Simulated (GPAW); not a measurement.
Computed results, one entry a study.

## Li K ELNES/XANES of LiYMo3O8 (P3m1) from DFT

Symmetry: P3m1, No. 156, trigonal system. Conventional cell: a = 6.282 Å, b = 6.282 Å, c = 4.963 Å, α = 90.00°, β = 90.00°, γ = 120.00°. Mo has 6 O at 2.05 to 2.11 Å nearest. Nearest to Y lie 6 O at 2.36 to 2.37 Å. Nearest to O lie 1 Li at 1.94 Å and 2 Mo at 2.11 Å and 1 Y at 2.37 Å. Nearest to O lie 3 Mo at 2.08 Å. O has 2 Mo at 2.05 Å and 1 Y at 2.36 Å nearest. Nearest to O lie 1 Li at 1.77 Å and 3 Mo at 2.11 Å. Farther neighbours and most contacts between anions are not listed.

| Quantity | Value |
| --- | --- |
| method | X-ray absorption from dipole matrix elements to empty bands, plane-wave PAW LDA (and 1 further level or step) |
| program | GPAW 26.7.0 |
| settings of one run | absorber element Li, edge K, core hole XCH, cutoff 500 eV, 5×5×5 k-mesh, smearing width 0.1 eV, charge keyword -1 e, hole distance 4.963 Å, k mesh spectrum 6×6×6, empty bands 124, core width tabulated 0.036 eV |
| cost | 4 runs, 5.5 min in all on 4 MPI ranks of Intel Xeon Platinum 8488C (Sapphire Rapids), shared host (the runs of this entry) |
| notes | 1 further run of this session is left out of this account as redundant. The unit cell’s mesh shows no gap over 0.35 eV. That is right for a metallic compound; for a small-gap or correlated insulator it would be the fault of the functional or of the assumed magnetic order, and the hole would be screened too well. The holes are only 5.0 Å apart, so the shape is probably not converged with cell size; no larger cell was run here. The structure is a computed Materials Project entry and may be a hypothetical form. |
| absorber and edge | Li K, atom 13 of the ground-state input (counted from 1) |
| surroundings | 1 O at 1.77 Å and 3 O at 1.94 Å (distorted tetrahedral, site symmetry 3m) |
| highest intensity below 16 eV | 5.3 eV above the zero, height 2.86 |
| photon energy of the zero, with the added terms | 52.9 eV (raw 56.2 eV; LDA puts this hole about 1 eV below PBE, itself good to a few eV) |

The Li K edge of atom 13, with 1 O at 1.77 Å and 3 O at 1.94 Å (distorted tetrahedral, site symmetry 3m), has its highest intensity of the first 16 eV at 5.3 eV above the zero, near 58 eV in photon energy (LDA puts this hole about 1 eV below PBE, itself good to a few eV), 2.9 times the mean level of the first 20 eV (Gaussian full width 0.9 eV up to 4 eV, rising linearly to 3.5 eV at 25 eV). At the Li K edge of atom 13 polarisation matters most near 5.2 eV, where the curves differ by 3.4 on this scale.

[Hosts, paths, dates, database ids (printed as entryN), source tags and the programs' standing remarks are cut or masked in the printed files.]

[Lists of maxima count a maximum above −3 eV only where it reaches 4 % of the highest in the window and stands out from its surroundings by 2 % of it (1.5 % where it reaches 55 %); shoulders and weaker maxima are passed over, and of the rest the first, up to two pre-edge ones and the few strongest are named.]
